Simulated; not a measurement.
**One crystal, many levels of theory: SnS2 (layers cut from the bulk crystal)**

What gap does each level of theory give for SnS2 (layers cut from the bulk crystal), and in what time?

Program: an electronic-structure code. Level of theory: density functionals, hybrids and G0W0, plane waves, PAW. Results are calculated unless marked as measured.

### Step 1. The starting structure

The cell holds 6 atoms: 4 S and 2 Sn. Its edges and angles: a = 3.667 Å, b = 3.667 Å, c = 40.800 Å, α = 90.0°, β = 90.0°, γ = 120.0°. It derives from SnS2. Regions: layer 1, 3 atoms (2 S and 1 Sn); layer 2, 3 atoms (2 S and 1 Sn). Vacuum lies along c.

The structure was relaxed with PBE-D3(BJ). At the settings of the band run the largest force is still 0.09 eV/Å. The runs that relaxed it are not among those shown. The Coulomb interaction is cut off across the vacuum.

The logs state that the PAW files were generated under PBE.

### Step 2. PBE on the 6×6×1 mesh

Levels along a band path and on the mesh show where this functional puts the band edges.

This step: DFT, PBE, plane waves, PAW; PAW set soft_1.

Contents of input.yaml:

```yaml
crystal:
  lattice:
    - [3.6674883422, 0.0, 0.0]
    - [-1.8337441711, 3.1761380724, 0.0]
    - [0.0, 0.0, 40.8]
  atoms:
    - { symbol: S, position: [0.0, 0.0, 0.3920838317] }
    - { symbol: Sn, position: [0.3333333333, 0.6666666667, 0.4284140524] }
    - { symbol: S, position: [0.6666666667, 0.3333333333, 0.4646837658] }
    - { symbol: S, position: [0.0, 0.0, 0.535339568] }
    - { symbol: Sn, position: [0.6666666667, 0.3333333333, 0.5716199802] }
    - { symbol: S, position: [0.3333333333, 0.6666666667, 0.6079161683] }
  periodic: [true, true, false]
kpoints:
  mp_grid: { grid: [6, 6, 1] }
  band_path:
    path:
      - [0, 0, 0]
      - [0.5, 0, 0]
      - [0.3333333333333, 0.3333333333333, 0]
      - [0, 0, 0]
    npoints: 10
hamiltonian:
  xc: pbe
  pseudopotentials: { kind: paw, paw: { folder: soft_1 } }
scf:
  occupations: { method: fermi_dirac, width: 0.02 }
  n_extra_bands: 6
output:
  eigenvalues: true
  forces: true
  stress: true
  write_density: true
  write_potential: true
  elf: true
  volumetric_format: npy
```

Run with:

```sh
$ dft run input.yaml --threads 4 --pin off --max-ram 17510MiB --backend cpu --events-out ev --progress --plain --runs-dir out
```

Numbers of over 12 decimals in the logs are rounded to 6 here.

What it wrote:

```text
scf.n_extra_bands = 6 over 26 filled bands (N_el = 52.0): the run solves 32 bands
Engine: dft, aarch64-unknown-linux-gnu
Pseudopotentials: kind: paw
Pseudopotential: S, paw, valence charge 6, recommended cutoff 420 eV (normal), soft_1/S.paw
Pseudopotential: Sn, paw, valence charge 14, recommended cutoff 420 eV (normal), soft_1/Sn.paw
Functional definition: PBE
  parameter kappa = 0.804
  parameter beta = 0.066725
  exchange = pbe_x(kappa = kappa, mu = beta*pi^2/3)
  correlation = pbe_c(beta = beta)
Crystal: 6 atoms, lattice volume = 475.257 Å³
Basis set: ecut = 420 eV, 9257 PW (Γ), exchange–correlation on 50×50×576 points (8 copies of the dense FFT grid, shifted against one another)
Bands: 32, of which v1, the nominal top of the filled ones, is band 26 counted from 1 (25 counted from 0)
Symmetry: 6 space group operations
Space group: P3m1 (ITA 156), of the structure as read, at distance tolerance 7.8e-5 Å
k-points: 7 of 36 (time reversal used)
Non-local potential: S, projectors of the file, l = 0: 2, l = 1: 2, l = 2: 1
Non-local potential: Sn, projectors of the file, l = 0: 2, l = 1: 2, l = 2: 2, l = 3: 1
PAW form: soft (Blöchl's): semilocal exchange-correlation on the pseudo side does not see the compensation charge
PAW one-centre angular grid: S, 110 points (default); XC on 64 Gauss nodes
PAW one-centre angular grid: Sn, 590 points (default); XC on 64 Gauss nodes
Initial density: superposition of atomic densities (neutral atoms: chi_scale 0, normalization atom)
Initial wavefunctions: pseudopotential atomic-orbital guess
Functional: x = pbe(κ = 0.804, μ = 0.219515), c = pbe(β = 0.066725)
SCF iter   1: F=—  HF=-15660.064584 eV  |F-HF|=—  |Δ(HF+E_count)|=         —  Δρ=2.17e-2  dr2=3.56e0  ethr=3.10e-3  ⟨swp⟩=17.7  Hψ=1889  notcnv=0
preconditioner: auto → Resta (q_TF=auto, 1.887 Å⁻¹)  ε∞=1.7  [insulator: Δε(μ)=1.926 eV  Ē_g=15.117 eV  σ=0.020 eV  W_gap=1.00  n_scr=24 (ndim 8)  ℏωp=12.3 eV  f_vac=0.692  D(μ)=0.00/eV (n_scr^D=0)  ε∞_Penn≈1.7  vacuum switching on, ρ_ref=1.7e-2 e/Å³]
SCF iter   2: F=—  HF=-15659.078712 eV  |F-HF|=—  |Δ(HF+E_count)|=   9.86e-1  Δρ=9.02e-3  dr2=3.42e-1  ethr=3.10e-3  ⟨swp⟩=4.9  Hψ=616  notcnv=0  defer=13
SCF iter   3: F=—  HF=-15659.033634 eV  |F-HF|=—  |Δ(HF+E_count)|=   4.51e-2  Δρ=4.35e-3  dr2=6.22e-2  ethr=6.57e-4  ⟨swp⟩=4.0  Hψ=432  notcnv=0  defer=13
SCF iter   4: F=—  HF=-15659.034727 eV  |F-HF|=—  |Δ(HF+E_count)|=   1.09e-3  Δρ=1.11e-3  dr2=1.03e-2  ethr=1.20e-4  ⟨swp⟩=3.3  Hψ=460  notcnv=0  defer=13
SCF iter   5: F=—  HF=-15659.039331 eV  |F-HF|=—  |Δ(HF+E_count)|=   4.60e-3  Δρ=9.43e-4  dr2=3.88e-2  ethr=1.99e-5  ⟨swp⟩=5.6  Hψ=549  notcnv=0  defer=13  recentre
SCF iter   6: F=—  HF=-15659.035036 eV  |F-HF|=—  |Δ(HF+E_count)|=   4.29e-3  Δρ=2.29e-4  dr2=2.44e-4  ethr=1.99e-5  ⟨swp⟩=4.1  Hψ=380  notcnv=0  defer=13
SCF iter   7: F=—  HF=-15659.035182 eV  |F-HF|=—  |Δ(HF+E_count)|=   1.46e-4  Δρ=1.62e-4  dr2=1.24e-3  ethr=4.69e-7  ⟨swp⟩=3.9  Hψ=600  notcnv=0  defer=13
SCF iter   8: F=—  HF=-15659.035051 eV  |F-HF|=—  |Δ(HF+E_count)|=   1.30e-4  Δρ=4.95e-5  dr2=1.24e-5  ethr=4.69e-7  ⟨swp⟩=2.6  Hψ=286  notcnv=0  defer=13
SCF iter   9: F=—  HF=-15659.035190 eV  |F-HF|=—  |Δ(HF+E_count)|=   1.38e-4  Δρ=2.12e-5  dr2=1.96e-6  ethr=2.38e-8  ⟨swp⟩=3.3  Hψ=529  notcnv=0  defer=13
SCF iter  10: F=—  HF=-15659.035190 eV  |F-HF|=—  |Δ(HF+E_count)|=   1.68e-7  Δρ=8.11e-6  dr2=2.61e-7  ethr=3.77e-9  ⟨swp⟩=3.3  Hψ=464  notcnv=0  defer=13
SCF iter  11: F=-15659.035190 eV  HF=-15659.035190 eV  |F-HF|=3.72e-8  |Δ(HF+E_count)|=   6.59e-9  Δρ=1.87e-6  dr2=5.05e-8  ethr=1.92e-10  ⟨swp⟩=28.9  Hψ=2897  notcnv=0
SCF 1 converged in 11 iterations: F = -15659.035190 eV  dr2 = 5.05e-8
[...]
NSCF: frozen V_eff on 31 k-points
SCF converged after 11 iterations
Free energy (F): -15659.035190 eV
Harris-Foulkes:  -15659.035190 eV  (|F-HF|=3.72e-8)
Internal energy: -15659.035190 eV  (E = F + TS)
E sigma→0 (E₀):  -15659.035190 eV
Fermi energy:    -6.001425 eV
--- Per-component energies (eV) ---
  E_band       = -918.438083
  E_kinetic    = 757.833810
  E_local      = -141767.910937  (includes V_loc(G=0)·N_el)
  E_nonlocal   = 428.750199
  E_hartree    = 70421.951444
  E_xc         = -604.579511
  E_vxc        = -488.055622  (∫ρ·V_xc dr)
  E_paw        = -11178.222164  (= ΣΔE_a)
  E_vpaw       = -692.965340  (= ΣTr[D̂ρ^β])
  E_aug_tail   = 0.000588  (compensation charges beyond the density's cutoff)
  E_ewald      = 66283.141382
  E_smearing   = -0.000000  (= −TS)
  E_closure    = -0.000000  (closes the sum)
  Σ components = -15659.035190   (vs F -15659.035190, Δ=0.00e0)
--- Forces (eV/Å), atoms counted from 1 ---
  atom   1  S      0.00000000    -0.00000000    -0.08892543
  atom   2  Sn    -0.00000000     0.00000000    -0.06539649
  atom   3  S      0.00000000     0.00000000    -0.01930929
  atom   4  S      0.00000000     0.00000000     0.02060189
  atom   5  Sn     0.00000000    -0.00000000     0.06500367
  atom   6  S      0.00000000    -0.00000000     0.08802582
  max |Σ_I F_I| component: 1.70e-7 eV/Å
--- 2D stress c σ (N/m, compression-positive) ---
        2.467859       0.000000       0.000000
       -0.000000       2.467859       0.000000
        0.000000       0.000000       0.000000
  P = ½ c Tr σ = 2.4679 N/m
--- Band table (eV; the first three rows and the last of 7) ---
  k-point 0: bands = [... 22 lower, -6.9182, -6.9182, -6.8439, -6.8439, -4.5500, -3.8996, -2.9694, -2.8929, ... 2 higher]
  k-point 1: bands = [... 22 lower, -7.6797, -6.9444, -6.8564, -6.7343, -3.8744, -3.7867, -2.1229, -1.9653, ... 2 higher]
  k-point 2: bands = [... 22 lower, -7.4987, -7.0398, -7.0281, -6.8631, -4.7989, -4.5800, -1.9305, -1.7240, ... 2 higher]
  k-point 6: bands = [... 22 lower, -7.7165, -7.4668, -7.4453, -7.1525, -4.1314, -4.0792, -0.9763, -0.7154, ... 2 higher]
```

Run time: 9.9 s. Hardware: 4 threads of Arm Neoverse V1, shared host; peak memory 0.84 GiB.

This step gave:

```yaml
filled_bands: 26
gap: 1.449 eV
valence_top_at: k = (0.150, 0.000, 0.000)
conduction_bottom_at: M
least_direct_gap: 1.669 eV
cell_height: 40.8 Å
thickness_between_outer_atoms: 8.806 Å
ionisation_potential_top_face: 6.724 eV
electron_affinity_top_face: 5.276 eV
```

Over mesh and path the gap is 1.449 eV, from k = (0.150, 0.000, 0.000) to k = (0.500, 0.000, 0.000). The least direct gap found is 1.669 eV, at k = (0.500, 0.000, 0.000).

### Step 3. PBE+SOC on the 6×6×1 mesh

This run has two-component orbitals with spin-orbit coupling.

This step: DFT, PBE with spin-orbit coupling, plane waves, PAW; PAW set soft_1.

input.yaml, the sections that differ from step 2:

```yaml
kpoints:
  mp_grid: { grid: [6, 6, 1] }
  band_path:
    path:
      - [0.0, 0.0, 0.0]
      - [0.5, 0.0, 0.0]
      - [0.3333333333, 0.3333333333, 0.0]
      - [0.15, 0.0, 0.0]
    npoints: 1
hamiltonian:
  xc: pbe
  pseudopotentials: { kind: paw_fr, paw: { folder: soft_1 } }
scf:
  occupations: { method: fixed }
  n_extra_bands: 12
magnetization:
  noncollinear: true
  spin_orbit: true
# crystal, output: as in step 2
```

What it wrote:

```text
[...]
non-collinear run that drives no moment, with spin-orbit: no starting moment large enough to seed its density (crystal.atoms[].spin), no starting occupations that ask for one, no magnetisation constraint and no magnetic field, so the semilocal B_xc is pinned to zero
Crystal: 6 atoms, lattice volume = 475.257 Å³
Basis set: ecut = 420 eV, 9257 PW (Γ), exchange–correlation on 50×50×576 points (8 copies of the dense FFT grid, shifted against one another)
Bands: 64, of which v1, the nominal top of the filled ones, is band 52 counted from 1 (51 counted from 0)
Symmetry: 6 space group operations + 6 with time reversal
[...]
k-points: 7 of 36 (time reversal used)
Projection manifold: j_resolved (fully-relativistic pseudo-atomic orbitals)
[...]
atom   2  Sn    -0.00000000     0.00000000    -0.06536905
  atom   3  S      0.00000000     0.00000000    -0.02285536
  atom   4  S      0.00000000     0.00000000     0.02407058
  atom   5  Sn     0.00000000    -0.00000000     0.06491376
  atom   6  S      0.00000000    -0.00000000     0.08447910
  max |Σ_I F_I| component: 4.11e-6 eV/Å
--- 2D stress c σ (N/m, compression-positive) ---
        2.428740      -0.000000       0.000000
        0.000000       2.428740       0.000000
        0.000000       0.000000       0.000000
  P = ½ c Tr σ = 2.4287 N/m
--- Band table (eV; the first three rows and the last of 7) ---
  k-point 0: bands = [... 48 lower, -6.8650, -6.8650, -6.8187, -6.8187, -4.5443, -4.5443, -3.8941, -3.8941, ... 8 higher]
  k-point 1: bands = [... 48 lower, -6.8537, -6.8519, -6.7302, -6.7296, -3.8723, -3.8711, -3.7845, -3.7841, ... 8 higher]
  k-point 2: bands = [... 48 lower, -7.0301, -7.0179, -6.8589, -6.8580, -4.7958, -4.7937, -4.5782, -4.5752, ... 8 higher]
  k-point 6: bands = [... 48 lower, -7.4491, -7.4391, -7.1546, -7.1474, -4.1276, -4.1262, -4.0752, -4.0740, ... 8 higher]
[key lines of the parts left out:]
SCF converged after 13 iterations
Magnetization: |M| = 0.0000 μB,  M = (+0.0000, +0.0000, +0.0000) μB
Free energy (F): -15663.328908 eV
Fermi energy:    -6.729645 eV
```

It took 40 s on 4 threads; peak memory 2.3 GiB; 2.6 min of CPU time.

This step gave:

| Property | Result |
| --- | --- |
| gap | 1.450 eV |
| valence top at | k = (0.150, 0.000, 0.000) |
| conduction bottom at | M |
| least direct gap | 1.671 eV |
| cell height | 40.8 Å |
| thickness between outer atoms | 8.806 Å |
| ionisation potential (top face) | 6.719 eV |
| electron affinity (top face) | 5.270 eV |

Over mesh and listed points the gap is 1.450 eV, from k = (0.150, 0.000, 0.000) to k = (0.500, 0.000, 0.000). The least direct gap found is 1.671 eV, at k = (0.500, 0.000, 0.000). PBE+SOC against PBE: 1.450 − 1.449 = +0.001 eV, with the same mesh, set of files (read in its fully relativistic form for the spin-orbit run) and cutoff, and both edges at the same k points. The spin-orbit run sees mesh and listed points alone, so its gap is an upper bound: the coupling can move an edge off these points, the more so as this crystal has no centre of inversion, and the change over the zone, its sign included where it is small, is not known.

### Step 4. HSE06 on the 6×6×1 mesh

HSE06 mixes in a quarter of exact exchange at short range.

This step: DFT, HSE06, plane waves, PAW; PAW set soft_1.

input.yaml, the sections that differ from step 3:

```yaml
hamiltonian:
  xc: hse06
  pseudopotentials: { kind: paw, paw: { folder: soft_1 } }
scf:
  occupations: { method: fixed }
  n_extra_bands: 6
output:
  eigenvalues: true
# crystal, kpoints: as in step 3
# magnetization: removed
```

What it wrote:

```text
[...]
davidson cushion auto → on  (no smearing: the cushion is to keep the highest requested band from converging to the state above it; pin scf.eigensolver.cushion to override)
Crystal: 6 atoms, lattice volume = 475.257 Å³
Basis set: ecut = 420 eV, 9257 PW (Γ)
Bands: 32, of which v1, the nominal top of the filled ones, is band 26 counted from 1 (25 counted from 0)
[... 1 set-up line as in the run before ...]
[...]
k-points: 7 of 36 (time reversal used)
[...]
k-point 0: bands = [... 22 lower, -7.5530, -7.5530, -7.4729, -7.4729, -4.2709, -3.6022, -2.6756, -2.5941, ... 2 higher]
  k-point 1: bands = [... 22 lower, -8.4178, -7.6431, -7.4855, -7.3539, -3.5619, -3.4704, -1.7704, -1.5970, ... 2 higher]
  k-point 2: bands = [... 22 lower, -8.2532, -7.7344, -7.6880, -7.4974, -4.5732, -4.3405, -1.5639, -1.3486, ... 2 higher]
  k-point 6: bands = [... 22 lower, -8.4662, -8.1910, -8.1700, -7.8559, -3.8376, -3.7704, -0.5445, -0.2611, ... 2 higher]
  the weakly bound empty levels are not read free of the cell's end (exact_exchange)
[key lines of the parts left out:]
Free energy (F): -15669.457812 eV
Fermi energy:    -7.353926 eV
```

Elapsed: 2.9 min, on 4 threads; peak memory 7.3 GiB.

This step gave:

- gap: 2.248 eV
- valence top at: k = (0.150, 0.000, 0.000)
- conduction bottom at: M
- least direct gap: 2.495 eV
- ionisation potential (top face): 7.346 eV
- electron affinity (top face): 5.098 eV
- exact-exchange fraction: 0.25

Over mesh and listed points the gap is 2.248 eV, from k = (0.150, 0.000, 0.000) to k = (0.500, 0.000, 0.000). The least direct gap found is 2.495 eV, at k = (0.500, 0.000, 0.000). HSE06 against PBE: 2.248 − 1.449 = +0.799 eV, with the same mesh, files and cutoff, and both edges at the same k points.

### Step 5. G0W0@PBE, 6×6×1 mesh, 565 empty bands, screening to 65 eV, PAW set soft_1 files

G0W0 replaces the xc potential by a self-energy built once from the orbitals of the start. Levels are corrected in the window of bands that the input names, at points of the mesh.

This step: G0W0 on PBE, plane waves, PAW; PAW set soft_1.

input.yaml, as its differences from that of step 4:

```diff
@@ -15,11 +15,4 @@
   mp_grid: { grid: [6, 6, 1] }
-  band_path:
-    path:
-      - [0.0, 0.0, 0.0]
-      - [0.5, 0.0, 0.0]
-      - [0.3333333333, 0.3333333333, 0.0]
-      - [0.15, 0.0, 0.0]
-    npoints: 1
 hamiltonian:
-  xc: hse06
+  xc: pbe
   pseudopotentials: { kind: paw, paw: { folder: soft_1 } }
@@ -27,4 +20,8 @@
   occupations: { method: fixed }
-  n_extra_bands: 6
-output:
-  eigenvalues: true
+  convergence: { dr2_threshold: 1.0e-10 }
+gw:
+  n_empty_bands: 565
+  ecut_chi: 65.0
+  qp_bands: [v2, c2]
+  qp_kpoints: band_edges
+  screening: { model: contour_deformation }
```

What it wrote:

```text
[...]
Crystal: 6 atoms, lattice volume = 475.257 Å³
Basis set: ecut = 420 eV, 9257 PW (Γ)
Bands: 32, of which v1, the nominal top of the filled ones, is band 26 counted from 1 (25 counted from 0)
[... 1 set-up line as in the run before ...]
[...]
k-points: 7 of 36 (time reversal used)
[...]
1    28     -3.7867   -11.7813    -3.3352   -15.9067  0.7534    -2.9816    -2.9967  root
[...]
6    25     -7.4453   -17.6831     2.4147   -14.7670  0.7167    -7.9552    -7.9466  root
     6    26     -7.1525   -17.9363     2.2966   -15.1766  0.7242    -7.6216    -7.6156  root
     6    27     -4.1314   -11.1511    -3.2751   -15.1947  0.7518    -3.3495    -3.3630  root
     6    28     -4.0791   -11.3190    -3.3075   -15.4091  0.7492    -3.2817    -3.2966  root
[key lines of the parts left out:]
SCF converged after 16 iterations
Free energy (F): -15659.035293 eV
Fermi energy:    -6.734352 eV
```

It took 10 min on 4 threads; peak memory 7.1 GiB.

Numbers from this step:

```
bands summed                                    : 591
plane waves in the screening matrix             : 599
G0W0 gap over the corrected points              : 2.450 eV
k of the valence top                            : 0, 0.1667, 0
k of the conduction bottom                      : 0, -0.5, 0
starting gap on the mesh                        : 1.450 eV
Z at the valence top                            : 0.7336
Z at the conduction bottom                      : 0.7677
least direct G0W0 gap over the corrected points : 2.703 eV
```

Over all 7 irreducible mesh points the G0W0 gap is 2.450 eV, from k = (0.000, 0.167, 0.000) to k = (0.000, -0.500, 0.000). The PBE gap of this run on the mesh is 1.450 eV. The two states that bound the G0W0 gap lie that far apart at the start, so the correction of the gap is 2.450 − 1.450 = +1.000 eV.

### Step 6. All levels together

Each gap is the least one over the points named; times are wall times on shared hosts, not benchmarks. A G0W0 time includes the run's own self-consistent start. Runs with listed points see these and the mesh alone, so an edge that moves elsewhere is missed. Rows marked * are further runs, not shown as steps, whose inputs differ from the G0W0 step on the same start in the columns given; solver thresholds can differ too. Symmetry makes (0.500, 0.000, 0.000) and (0.000, -0.500, 0.000) one point.

```csv
level,mesh,"files, cutoff","bands summed, screening",points,gap (eV),valence top,conduction bottom,least direct gap (eV),time
PBE,6×6×1,"soft_1 PAW, 420 eV",-,mesh and path,1.449,"(0.150, 0.000, 0.000)","(0.500, 0.000, 0.000)",1.669,9.9 s
PBE+SOC,6×6×1,"soft_1 PAW, 420 eV",-,mesh and listed points,1.450,"(0.150, 0.000, 0.000)","(0.500, 0.000, 0.000)",1.671,40 s
HSE06,6×6×1,"soft_1 PAW, 420 eV",-,mesh and listed points,2.248,"(0.150, 0.000, 0.000)","(0.500, 0.000, 0.000)",2.495,2.9 min
G0W0@PBE*,6×6×1,"soft_1 PAW, 420 eV","259, 36 eV",all 7 irreducible mesh points,2.460,"(0.000, 0.167, 0.000)","(0.000, -0.500, 0.000)",2.727,2 min
G0W0@PBE,6×6×1,"soft_1 PAW, 420 eV","591, 65 eV",all 7 irreducible mesh points,2.450,"(0.000, 0.167, 0.000)","(0.000, -0.500, 0.000)",2.703,10 min
```

### Step 7. What came out

| Property | Result |
| --- | --- |
| PBE, over mesh and path | 1.449 eV |
| PBE+SOC, over mesh and listed points | 1.450 eV |
| HSE06, over mesh and listed points | 2.248 eV |
| G0W0@PBE (591 bands, 6×6×1), over all 7 irreducible mesh points | 2.450 eV |
| known limits | finite bands, screening cutoff and k mesh; no spin-orbit coupling in G0W0; screening cutoff under 40 eV in some runs |

The rows run from 1.449 eV (PBE) to 2.460 eV (G0W0@PBE (259 bands, 6×6×1)). They differ in bands and screening cutoff of G0W0 and the points over which the gap was sought as well as in level, so only pairs that share these are like for like. PBE+SOC against PBE: 1.450 − 1.449 = +0.001 eV, with the same mesh, set of files (read in its fully relativistic form for the spin-orbit run) and cutoff, and both edges at the same k points. The spin-orbit run sees mesh and listed points alone, so its gap is an upper bound: the coupling can move an edge off these points, the more so as this crystal has no centre of inversion, and the change over the zone, its sign included where it is small, is not known. HSE06 against PBE: 2.248 − 1.449 = +0.799 eV, with the same mesh, files and cutoff, and both edges at the same k points. G0W0@PBE (591 bands, 6×6×1) moves the gap of its own start on the mesh by 2.450 − 1.450 = +1.000 eV, between the same two levels. Over mesh and path, PBE puts the valence top at k = (0.150, 0.000, 0.000), where no G0W0 correction was computed. The G0W0 gap over the whole zone is therefore not known from this run; at its settings it can only be equal to or under the 2.450 eV found, and no correction is carried over from another point. For the start itself the gap is 1.449 eV over mesh and path and 1.450 eV on the mesh of the G0W0 run. What spin-orbit coupling does to the G0W0 levels was not computed, so no sum with the G0W0 gap is formed. For G0W0@PBE: from 259 bands and 36 eV to 591 bands and 65 eV the gap moves by 2.450 − 2.460 = −0.010 eV; bands and screening cutoff rise together, so their parts are not told apart. Two runs can't test a law of convergence, so the limit is not known. The G0W0 runs are scalar-relativistic. No pair of G0W0 runs that differ in the mesh alone is shown (6×6×1 is a supercell whose nearest images lie 22 Å apart), so the error from the mesh is not known here. G0W0 is shown with one set of atomic data (soft_1 PAW), so the error from the files is not known here. A screening cutoff under 40 eV is crude: G0W0@PBE with 259 bands at 36 eV.

[Paths, hosts, dates, memory and timing lines, banners, echoed tables and standing remarks are left out of the program output.]

[Logs are printed without paths, hosts, clocks, repeated set-up lines and the standing remarks that a program may print on its own settings, such as how far it seeks lower states.]

[Runs of the session that timed out or met a known fault of the program may be left out.]

[Cells called generated may have been cut or substituted from an entry of the Crystallography Open Database or the Materials Project.]

[Hosts, paths, dates, database ids (printed as entryN), source tags and the programs' standing remarks are cut or masked in the printed files.]
